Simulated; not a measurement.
# Charge state +1 of Br_Cl in ThCl4 (I4_1/amd), part 2 of 2

Aim: the structure, spin and electronic states of Br_Cl in ThCl4 (I4_1/amd) with charge +1. The model is a cell of 80 host atoms with 1 Cl taken out and 1 Br put in.

Plane-wave PAW DFT, PBEsol; relaxation and single points of a defect supercell at fixed charge in a uniform background.

So far: The starting structure; Geometry, PBEsol.

## Step 3: Levels and charges at this geometry

Level of this step: plane-wave PAW DFT, PBEsol; single point of a supercell at fixed charge in a uniform background; PAW set soft_1.

The energy is taken again at one point at (¼, ¼, ¼), on the same structure. This run also reports how far each state near the gap is spread, and the spin density at the nuclei.

The sampling is now one point at (¼, ¼, ¼).

Contents of qp1_M1.semi/input.yaml:

```yaml
crystal:
  checkpoint: "../qp1_M1.relax.run"
  host: checkpoint
total_charge: 1
basis:
  ecutwfc: 420
  xc_grid: 2
hamiltonian:
  xc: pbesol
  pseudopotentials: { kind: paw, paw: { folder: soft_1 }, xc_functional: pbe }
kpoints:
  mp_grid: { grid: [1, 1, 1], shift: [0.25, 0.25, 0.25] }
magnetization:
  spin_polarized: true
  initial_magnetization: 1
  spin_locking: { lock_magnetization: hard }
scf:
  occupations: { method: fixed }
  max_iter: 100
output:
  forces: true
  charged_corrections:
    epsilon: [4.05, 4.05, 3.65]
    static_epsilon: [11.69, 11.69, 6.61]
    defect_position: [0.620686, 0.46344, 0.657247]
  eigenvalues: true
  eigenstates: { localisation: true }
  populations: true
  efg: {}
  write_density: true
  write_potential: true
  volumetric_format: npy
checkpoint:
  read: "../qp1_M1.relax.run"
  write: "../qp1_M1.semi.run"
  compress: false
  write_wavefunctions: false
  write_every: 100000
```

On the command line:

```sh
$ dft run input.yaml --threads 8 --pin off --max-ram 17899MiB --backend cpu --events-out ev --progress --plain --runs-dir out
```

Numbers of over 12 decimals in the logs are rounded to 6 here.

What it wrote:

```text
[...]
crystal.checkpoint: the structure is that of <dir>, a `relax` run, at its step 5: its result, under pbesol at a charge of 1 e; 80 atoms read, 0 with a starting moment; crystal.structure_sha256 for this input is
Th: projections on atomic orbitals take those of the free atom [Xe 4f14 5d10] 5f0 6s2 6p6 6d2 7s2, of charge +0.00 (hamiltonian.pseudopotentials.projection_atoms); [...]
Th: output.efg is read without spin–orbit coupling, which moves field gradients at and beside such atoms by some per cent and up to a factor of two; PAW files take it under magnetization.noncollinear and magnetization.spin_orbit
[...]
Crystal: 80 atoms, lattice volume = 2140.224 Å³
Basis set: ecut = 420 eV, 41909 PW (Γ), exchange–correlation on 192×192×192 points (8 copies of the dense FFT grid, shifted against one another)
Bands: 400, of which v1, the nominal top of the filled ones, is band 320 counted from 1 (319 counted from 0)
Symmetry: 1 space group operations
[...]
k-points: 1
[...]
Stability of the state it starts from, as read at its close in the collinear treatment: not read negative (Ritz values of 1 − χ₀K, real part plus size of imaginary part, from 1.0 to 1.1, by its mixing steps under no symmetry); [...]
Starting moments: Σ|m| = 1 μB on 80 of 80 sites; this step starts from the density that it was given
[...]
iter 1 solved again at ethr=7.87e-5 eV; its pass at ethr=3.10e-3 eV (dr2=5.03e-1 eV) is discarded
[...]
SCF iter  11: F=-278730.667954 eV  HF=-278730.667954 eV  |F-HF|=4.83e-9  |Δ(HF+E_count)|=   1.33e-8  Δρ=4.33e-7 (↑1.70e-7 ↓4.33e-7)  dr2=1.47e-8  dr2_m=6.38e-10  M=1.000 μB ∫|m|=1.073 μB  ethr=1.47e-11  ⟨swp⟩=8.0  Hψ=4829  notcnv=0
SCF 1 converged in 11 iterations: F = -278730.667954 eV  dr2 = 1.47e-8
[...]
SCF converged after 11 iterations
[...]
Magnetization: 1.0000 μB (320.0000 up, 319.0000 down)
Absolute magnetization: 1.0722 μB (∫|ρ↑−ρ↓|, with the PAW one-centre terms)
[...]
Per-site moments (μB) at R_I (Å): [(-5.7287712571791756e-5, 1.117311), (0.000159593, 1.116770), (0.00127167, 1.110328), [... 77 left out ...]
Free energy (F): -278730.667954 eV
[...]
Internal energy: -278730.667954 eV  (E = F + TS)
E sigma→0 (E₀):  -278730.667954 eV
Fermi energy:    3.947906 (↑ 3.937882, ↓ 3.947906) eV
[...]
--- Forces (eV/Å), atoms counted from 1 ---
  atom   1  Th    -0.05737497    -0.07145124    -0.04387626
  atom   2  Th    -0.00562998    -0.00069716     0.05314416
  [... 7 atoms left out ...]
  atom  10  Cl     0.04482909     0.01953940     0.03821384
  [... 42 atoms left out ...]
  atom  53  Br    -0.00029474     0.08912624    -0.00779983
  atom  54  Cl     0.03225591    -0.00644739    -0.03276097
  atom  55  Cl     0.06096630    -0.02781821     0.06643385
  [... 2 atoms left out ...]
  atom  58  Cl    -0.05841429    -0.02684362     0.06449705
  atom  59  Cl     0.00339336    -0.07715036    -0.00911946
  [... 11 atoms left out ...]
  atom  71  Th     0.00158093     0.31060007     0.20177107
  atom  72  Th     0.00206026    -0.33558167    -0.08873496
  [... 3 atoms left out ...]
  atom  76  Cl     0.00115937    -0.04135156    -0.12742044
  [... 3 atoms left out ...]
  atom  80  Cl    -0.03273435    -0.00725256    -0.03330907
  max |Σ_I F_I| component: 1.15e-5 eV/Å
--- PAW observables at the nuclei: V_zz in 10²¹ V/m², potentials from the cell's mean, atoms counted from 1 ---
  [... 18 lines on atoms farther from the defect left out ...]
  atom  10  Cl V_zz =    +5.668249   η = 0.2541   by run symmetry: allowed
            electrostatic potential = -1776.065137 V   contact ρ = 24198.678316 e/Å³   contact ρ_s (e/Å³): all electrons +0.004337, valence +0.010404
  [... 84 lines on atoms farther from the defect left out ...]
  atom  53  Br V_zz =   +22.122892   η = 0.8762   by run symmetry: allowed
[...]
atom  54  Cl V_zz =    +5.439998   η = 0.3084   by run symmetry: allowed
[...]
atom  55  Cl V_zz =    -5.176327   η = 0.7098   by run symmetry: allowed
[...]
atom  58  Cl V_zz =    -5.052453   η = 0.7724   by run symmetry: allowed
[...]
atom  59  Cl V_zz =    +6.005671   η = 0.2356   by run symmetry: allowed
[...]
atom  71  Th V_zz =   +20.173609   η = 0.3114   by run symmetry: allowed
[...]
atom  72  Th V_zz =   +14.683681   η = 0.5872   by run symmetry: allowed
[...]
atom  76  Cl V_zz =    -7.134629   η = 0.2991   by run symmetry: allowed
[...]
atom  80  Cl V_zz =    +5.456999   η = 0.3208   by run symmetry: allowed
[...]
F Makov-Payne    = n/a  (the rows are of the electrons' constant alone; dft place-levels tells what screens the charge)
[...]
--- Band table (eV) ---
[...]
--- Löwdin populations: 80 sites ---
  site symbol       q [e]    m [muB]
     0     Th     11.2468    -0.0009
     1     Th     11.2475    -0.0004
  [... 7 atoms left out ...]
     9     Cl      7.1412     0.0138
  [... 42 atoms left out ...]
    52     Br      6.9739     0.2186
    53     Cl      7.1422     0.0110
    54     Cl      7.1324     0.0597
  [... 2 atoms left out ...]
    57     Cl      7.1337     0.0581
    58     Cl      7.1452     0.0106
  [... 11 atoms left out ...]
    70     Th     11.2836    -0.0017
    71     Th     11.3038     0.0016
  [... 3 atoms left out ...]
    75     Cl      7.1096     0.1126
  [... 3 atoms left out ...]
    79     Cl      7.1427     0.0120
  spilling = 0.003170 (of n_electrons = 639.000000)
```

It took 97 s on 8 threads of Arm Neoverse V2, shared host; peak memory 7.7 GiB; 13 min of CPU time.

The column dr2 measures how far the density is from self-consistency, as an energy; F and HF (Harris–Foulkes) agree once it is small.

Under PBEsol at one point at (¼, ¼, ¼) the largest force component on this structure is 0.34 eV/Å, so it isn't at rest in these settings.

From eigenstates.tsv, first k-point; energies on the run's zero. The participation number counts the atoms that a state is spread over, of 80; bands count from 0.

| spin | band | energy (eV) | occupation | participation | largest share on | share |
| --- | --- | --- | --- | --- | --- | --- |
| down | 313 | 3.784 | 1.00 | 37.4 | Cl57 | 0.07 |
| down | 314 | 3.796 | 1.00 | 34.4 | Cl69 | 0.08 |
| down | 315 | 3.833 | 1.00 | 35.3 | Br53 | 0.10 |
| down | 316 | 3.929 | 1.00 | 47.0 | Cl17 | 0.05 |
| down | 317 | 3.946 | 1.00 | 49.8 | Cl40 | 0.04 |
| down | 318 | 3.948 | 1.00 | 45.2 | Cl23 | 0.05 |
| down | 319 | 3.978 | 0.00 | 15.3 | Br53 | 0.20 |
| down | 320 | 7.934 | 0.00 | 7.0 | Th72 | 0.31 |
| down | 321 | 7.942 | 0.00 | 7.0 | Th72 | 0.27 |
| down | 322 | 7.957 | 0.00 | 8.7 | Th72 | 0.27 |
| down | 323 | 7.967 | 0.00 | 9.4 | Th72 | 0.26 |
| up | 314 | 3.773 | 1.00 | 37.0 | Cl57 | 0.06 |
| up | 315 | 3.787 | 1.00 | 33.5 | Cl69 | 0.09 |
| up | 316 | 3.898 | 1.00 | 48.9 | Br53 | 0.05 |
| up | 317 | 3.918 | 1.00 | 44.6 | Cl27 | 0.05 |
| up | 318 | 3.934 | 1.00 | 44.3 | Cl7 | 0.07 |
| up | 319 | 3.938 | 1.00 | 41.7 | Cl23 | 0.05 |
| up | 320 | 7.930 | 0.00 | 6.9 | Th72 | 0.31 |
| up | 321 | 7.940 | 0.00 | 6.7 | Th72 | 0.28 |
| up | 322 | 7.955 | 0.00 | 8.4 | Th72 | 0.28 |
| up | 323 | 7.966 | 0.00 | 8.9 | Th72 | 0.27 |
| up | 324 | 7.972 | 0.00 | 17.9 | Th72 | 0.11 |

Under PBEsol at one point at (¼, ¼, ¼), the highest filled state is spin down, spread over 45 of 80 atoms, and the lowest empty one, 0.03 eV above it, is spin down, spread over 15 of 80 atoms.

Löwdin populations of the atoms near the centre, and their excess over far atoms of the same element, which can also hold differences between inequivalent host sites (the log counts sites from 0):

| atom | distance from the centre (Å) | electrons | excess |
| --- | --- | --- | --- |
| Br53 | 0.13 | 6.974 | - |
| Th72 | 2.82 | 11.304 | 0.057 |
| Th71 | 2.97 | 11.284 | 0.037 |
| Cl76 | 3.08 | 7.110 | -0.034 |
| Cl59 | 3.15 | 7.145 | 0.002 |
| Cl55 | 3.46 | 7.132 | -0.011 |
| Cl58 | 3.48 | 7.134 | -0.010 |
| Cl54 | 3.61 | 7.142 | -0.001 |

The largest moments in the atoms' spheres: Br53 0.18, Cl76 0.10, Cl55 0.05, Cl58 0.05, Cl34 0.02, Cl20 0.02 μB.

Contact couplings A = (2/3) μ0 ge μB gN μN ρs / (2S h), for each element's most abundant magnetic isotope:

| atom | isotope | distance from the centre (Å) | contact spin density (e/Å³) | A (MHz) |
| --- | --- | --- | --- | --- |
| Br53 | 79Br | 0.13 | 0.134 | 22.2 |
| Th71 | 229Th | 2.97 | -0.321 | -6.9 |
| Th72 | 229Th | 2.82 | -0.274 | -5.8 |
| Cl55 | 35Cl | 3.46 | 0.0606 | 3.9 |
| Th11 | 229Th | 5.33 | -0.176 | -3.8 |
| Cl58 | 35Cl | 3.48 | 0.0567 | 3.7 |
| Th52 | 229Th | 5.52 | -0.151 | -3.2 |
| Th62 | 229Th | 5.53 | -0.150 | -3.2 |
| Cl76 | 35Cl | 3.08 | 0.0420 | 2.7 |
| Th61 | 229Th | 7.29 | -0.0916 | -2.0 |

Spin density in the ac plane at fractional y = 0.463, through the centre, with atoms of Cl and Th and Br within 0.45 Å of it.

Values in units of 1e-2 e/Å³, 13 rows by 16 columns, each cell a mean:
```
0.0 0.0 0.0 0.0 0.0 0.0 0.0 0.0 0.0 0.0 0.0 0.0 0.0 0.0 0.0 0.0
0.0 0.1 0.0 0.0 0.1 0.1 0.0 0.0 0.0 0.5 0.2 0.0 0.1 0.1 0.0 0.0
0.0 0.0 0.0 0.0 0.1 0.1 0.0 0.0 0.1 0.2 0.1 0.0 0.1 0.2 0.0 0.0
0.0 0.0 0.0 0.0 0.0 0.0 0.0 0.0 0.1 1.9 1.5 0.0 0.0 0.0 0.0 0.0
0.0 0.1 0.1 0.0 0.0 0.1 0.2 0.0 0.0 1.4 2.0 0.2 0.0 0.0 0.1 0.0
0.0 0.0 0.0 0.0 0.0 0.2 0.3 0.0 0.2 1.6 0.9 0.0 0.0 0.2 0.3 0.0
0.0 0.0 0.0 0.0 0.0 0.0 0.0 0.1 0.0 0.0 0.0 0.0 0.0 0.0 0.0 0.0
0.0 0.0 0.0 0.0 0.0 0.1 0.0 0.0 0.0 0.0 0.0 0.0 0.0 0.0 0.0 0.0
0.0 0.0 0.0 0.0 0.1 0.1 0.0 0.0 0.0 0.1 0.0 0.0 0.1 0.1 0.0 0.0
0.0 0.0 0.0 0.0 0.1 0.0 0.0 0.0 0.0 0.0 0.1 0.0 0.0 0.0 0.0 0.0
0.0 0.0 0.0 0.0 0.0 0.0 0.0 0.0 0.0 0.4 0.3 0.0 0.0 0.0 0.0 0.0
0.0 0.0 0.0 0.0 0.0 0.1 0.1 0.0 0.0 0.2 0.3 0.0 0.0 0.3 0.2 0.0
0.0 0.0 0.0 0.0 0.0 0.0 0.0 0.0 0.0 0.0 0.0 0.0 0.0 0.1 0.1 0.0
```
Columns run along a (14.1 Å), rows up along c (14.1 Å). Atoms in or near the plane, at fractional coordinates: Cl at (0.12, 0.16), Cl at (0.34, 0.09), Cl at (0.30, 0.34), Cl at (0.12, 0.66), Cl at (0.33, 0.59), Cl at (0.31, 0.84), Th at (0.00, 0.00), Th at (0.00, 0.50), Cl at (0.62, 0.16), Cl at (0.84, 0.09), Cl at (0.81, 0.34), Br at (0.61, 0.66), Cl at (0.84, 0.59), Cl at (0.81, 0.84) and more.

Valence density in the ac plane at fractional y = 0.463, through the centre, with atoms of Cl and Th and Br within 0.45 Å of it. It is the smooth field of the valence electrons, not physical close to the nuclei.

Ten even steps from '0' (0.0 e/Å³) to '9' (1.7 e/Å³), each cell a mean:
```
8621000000000001378786200000000000013787
5221110000001111357652111100000011113576
1123310000257863111111232100001578631111
0122100002685883100001221000016957831000
0000000002688731000000000000025887410000
0000000001222100000000000000011221000000
0001354210000000000000024542100000000000
0027879510000122100001363264100001232100
0159778310013787410001563453100137996200
0135642000037999510001344320000269996200
4321100000025764212332111000000146642123
8731000000001111258886200000000001112588
8620000000000001487786200000000000013787
5321110000001112478752111100000011113577
1123210000257752122111232100002578631111
0122100002785962000001221000026958830000
0000000003788731000000000000026887310000
0000000001232100000000000000012221000000
0001344210000000000000013442100000000000
0026879510000122210000278795100001221000
0149778410013798620001597783100137985200
0135652100026999620001356420000269995200
4321100000014664212343211000000146642123
8731000000000111258887300000000001112588
```
Columns run along a (14.1 Å), rows up along c (14.1 Å). Atoms in or near the plane, at fractional coordinates: Cl at (0.12, 0.16), Cl at (0.34, 0.09), Cl at (0.30, 0.34), Cl at (0.12, 0.66), Cl at (0.33, 0.59), Cl at (0.31, 0.84), Th at (0.00, 0.00), Th at (0.00, 0.50), Cl at (0.62, 0.16), Cl at (0.84, 0.09), Cl at (0.81, 0.34), Br at (0.61, 0.66), Cl at (0.84, 0.59), Cl at (0.81, 0.84) and more.

Electrostatic potential energy in the ac plane at fractional y = 0.463, through the centre, with atoms of Cl and Th and Br within 0.45 Å of it. With pseudopotentials it is smooth inside the atoms' cores, unlike the true potential.

Values in eV, 13 rows by 16 columns, each cell a mean:
```
-24   4  10  11  11   7  -9 -44 -24   4  10  11  11   7  -9 -43
  5   4  10  10 -12 -21   2   1   5   4   9  10 -11 -22   2   1
 10  10  11   8 -18 -10   9  10  10  10  10   8 -17 -12   9  11
 11   2  -6   8   8   8  10  11  10  -4 -14   6   8   8  10  11
  7 -26 -24   7   6 -12  -4  10   5 -38 -32   6   7 -13  -9   9
 -7   1   7  10   4 -22  -5  -3  -4   1   7  10   6 -19  -6  -4
-37   2  10  11  11   7 -11 -47 -32   4  10  11  11   8  -7 -46
 -6   4  10  11   5  -1  -8 -26  -5   4  10  11   5  -3  -4 -22
  8   7  11   7 -28 -24   6   8   8   7  11   9 -26 -26   7   8
 11  11   9   8  -2   5  10  11  11  11   9   9   1   5  10  11
 10 -14 -24   6   8   4   5  11  10 -15 -24   6   7   4   5  11
  4 -15  -8   9   5 -28 -15   6   4 -15  -7   9   5 -27 -15   6
-27   2  10  11   9   0  -1 -28 -26   3  10  11   9   0  -1 -28
```
Columns run along a (14.1 Å; values clipped at the 3rd and 97th percentile), rows up along c (14.1 Å). Atoms in or near the plane, at fractional coordinates: Cl at (0.12, 0.16), Cl at (0.34, 0.09), Cl at (0.30, 0.34), Cl at (0.12, 0.66), Cl at (0.33, 0.59), Cl at (0.31, 0.84), Th at (0.00, 0.00), Th at (0.00, 0.50), Cl at (0.62, 0.16), Cl at (0.84, 0.09), Cl at (0.81, 0.34), Br at (0.61, 0.66), Cl at (0.84, 0.59), Cl at (0.81, 0.84) and more.

From the caveats of place-levels on the PBEsol run of this state at one point at (¼, ¼, ¼), each cut to its opening words:

- charge +1 (1 μB): how wide its charge is, is not read beside other atoms or cores, and a band state would take no correction
- charge +1 (1 μB): a band-filling correction moves a carrier to the host's band edge, which changes its energy by -0.271 eV
- charge +1 (1 μB): the host's ions (past the first shell or, of a walk that freed a part, those that it held) aren't shown at rest: they stand up to 0.107 Å off their sites, 0.29 [...]
- charge +1 (1 μB): its displacements don't fall off away from the defect: farther atoms stand 0.013 Å off the host's places

## Step 4: Results

```json
{"charge": "+1", "total moment": "1.00 μB, locked in the input", "energy gained in the first finished relaxation of this state as set up": "0.66 eV, from the randomly displaced start", "largest displacement from the ideal sites": "0.13 Å", "neighbours of Br53": "Th 2.87, Th 3.06, Cl 3.14, Cl 3.20, Cl 3.36, Cl 3.37 Å", "move of Br53 off its site": "0.13 Å", "highest filled state at the first k-point": "spin down, spread over 45 of 80 atoms", "lowest empty state at the first k-point": "0.03 eV above it, spin down, spread over 15 of 80 atoms", "largest moment in an atom's sphere": "0.18 μB on Br53, 0.1 Å from the centre"}
```

In words: At charge +1 the cell relaxes by 0.66 eV from its start (a figure that depends in part on that start) in its first finished relaxation; after the last one (PBEsol) atoms stand up to 0.13 Å from the ideal sites; at the first k-point the highest filled state is spread over 45 of 80 atoms and the lowest empty one lies 0.03 eV above it. place-levels (PBEsol) holds charge +1 at 1 μB, and puts (+1/0) at 0.00 eV (with band filling) above the valence top, with a gap of 3.73 eV. The energy fell by 0.662 eV from the randomly displaced start; against the sites as typed, Br53 ends farthest off, by 0.13 Å, once the mean shift is taken out. Under PBEsol at one point at (¼, ¼, ¼), the place-levels run that reads this state adds a band-filling term of -0.27 eV, which it does where it finds carriers beyond a band edge of the host. Keep in mind: one k-point off the zone centre stands for the whole zone; PBEsol makes the gap too small and tends to spread out bound carriers; spin–orbit coupling, which can matter with heavy atoms, is left out; force components of up to 0.34 eV/Å remain in a run at the final settings.

[Logs are printed without paths, hosts, clocks, repeated set-up lines and the standing remarks that a program may print on its own settings, such as how far it seeks lower states.]

[Hosts, paths, dates, database ids (printed as entryN), source tags and the programs' standing remarks are cut or masked in the printed files.]

[A defect's name tells the site on which it was built; relaxed atoms can leave that site.]

[For some hosts the program warned that the k-mesh of the response run may be too coarse for force constants and the static dielectric constant; such warnings are not shown here.]
